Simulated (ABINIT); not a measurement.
GaN (F-43m), treated twice.

It takes space group F-43m (No. 216, cubic). The conventional cell has a = 4.507 Å, b = 4.507 Å, c = 4.507 Å, α = 90.00°, β = 90.00°, γ = 90.00°. Nearest to Ga lie 4 N at 1.95 Å. Nearest to N lie 4 Ga at 1.95 Å. Farther neighbours and most contacts between anions are not listed.

```xyz
2
Lattice="0.0000 2.2535 2.2535 2.2535 0.0000 2.2535 2.2535 2.2535 0.0000" Properties=species:S:1:pos:R:3 pbc="T T T"
Ga    0.0000    0.0000    0.0000
N     3.3803    3.3803    3.3803
```

The cell and positions are those that the Materials Project relaxed with its own functionals (PBE, PBE+U or r2SCAN), kept fixed. This is not the form that GaN usually takes at ambient conditions.

The first (ABINIT, G0W0 on LDA, norm-conserving files, 4×4×4 mesh, 30 bands, screening to 108.8 eV, Godby-Needs plasmon pole) moved the gap on the mesh from 1.75 eV to 2.82 eV.

Question: What gap does the second give (ABINIT, QSGW on LDA, norm-conserving files, 4×4×4 mesh, 30 bands, screening to 108.8 eV, Godby-Needs plasmon pole, carried to self-consistency)?

3.43 eV, that is +0.61 eV from the first. Updating levels and orbitals weakens the screening, and without vertex terms the gap overshoots.

The 4×4×4 mesh is coarse for this cell, which bears on the long-range parts of exchange and screening.

In the updated screening the q = 0 part is built from Kohn-Sham bands under a rigid shift, the other q from the quasiparticle levels.

Wall times in the study that this comes from, which may hold more runs than are used here (ABINIT, LDA, GaN, 2 atoms, cutoff 45 Ha), all on 4 MPI ranks of Arm Neoverse V2, shared host:

| run | k-mesh | bands | screening cutoff | frequencies | runs | wall time |
| --- | --- | --- | --- | --- | --- | --- |
| SCF | 8×8×8 | – | – | – | 1 | 13 s |
| states at fixed density | 4×4×4 | 34 | – | – | 1 | 4.6 s |
| screening | 4×4×4 | 30 | 4 Ha | plasmon pole | 1 | 4.7 s |
| G0W0 self-energy | 4×4×4 | 30 | 4 Ha | plasmon pole | 1 | 2.6 s |
| QSGW self-energy, one cycle | 4×4×4 | 30 | 4 Ha | plasmon pole | 5 | 32 to 35 s each |
| screening, one cycle | 4×4×4 | 30 | 4 Ha | plasmon pole | 8 | 2.4 to 4.4 s each |

Each time is that of one step. Some steps read the files of earlier runs, which need not all be listed here.

[Paths, hosts, dates, memory and timing lines, banners, echoed tables and standing remarks are left out of the program output.]

[Logs are printed without paths, hosts, clocks, repeated set-up lines and the standing remarks that a program may print on its own settings, such as how far it seeks lower states.]

[Runs of the session that timed out or met a known fault of the program may be left out.]

[Hosts, paths, dates, database ids (printed as entryN), source tags and the programs' standing remarks are cut or masked in the printed files.]

[G0W0 gaps are taken among the corrected bands and points alone; a level outside them can change the order at an edge.]

[Where the unnamed code stands beside ABINIT at settings called matched, ABINIT's density can come from a denser mesh and the files from another edition; pairs whose starting gaps differed by over 0.03 eV were left out, so agreement reads better than it is.]
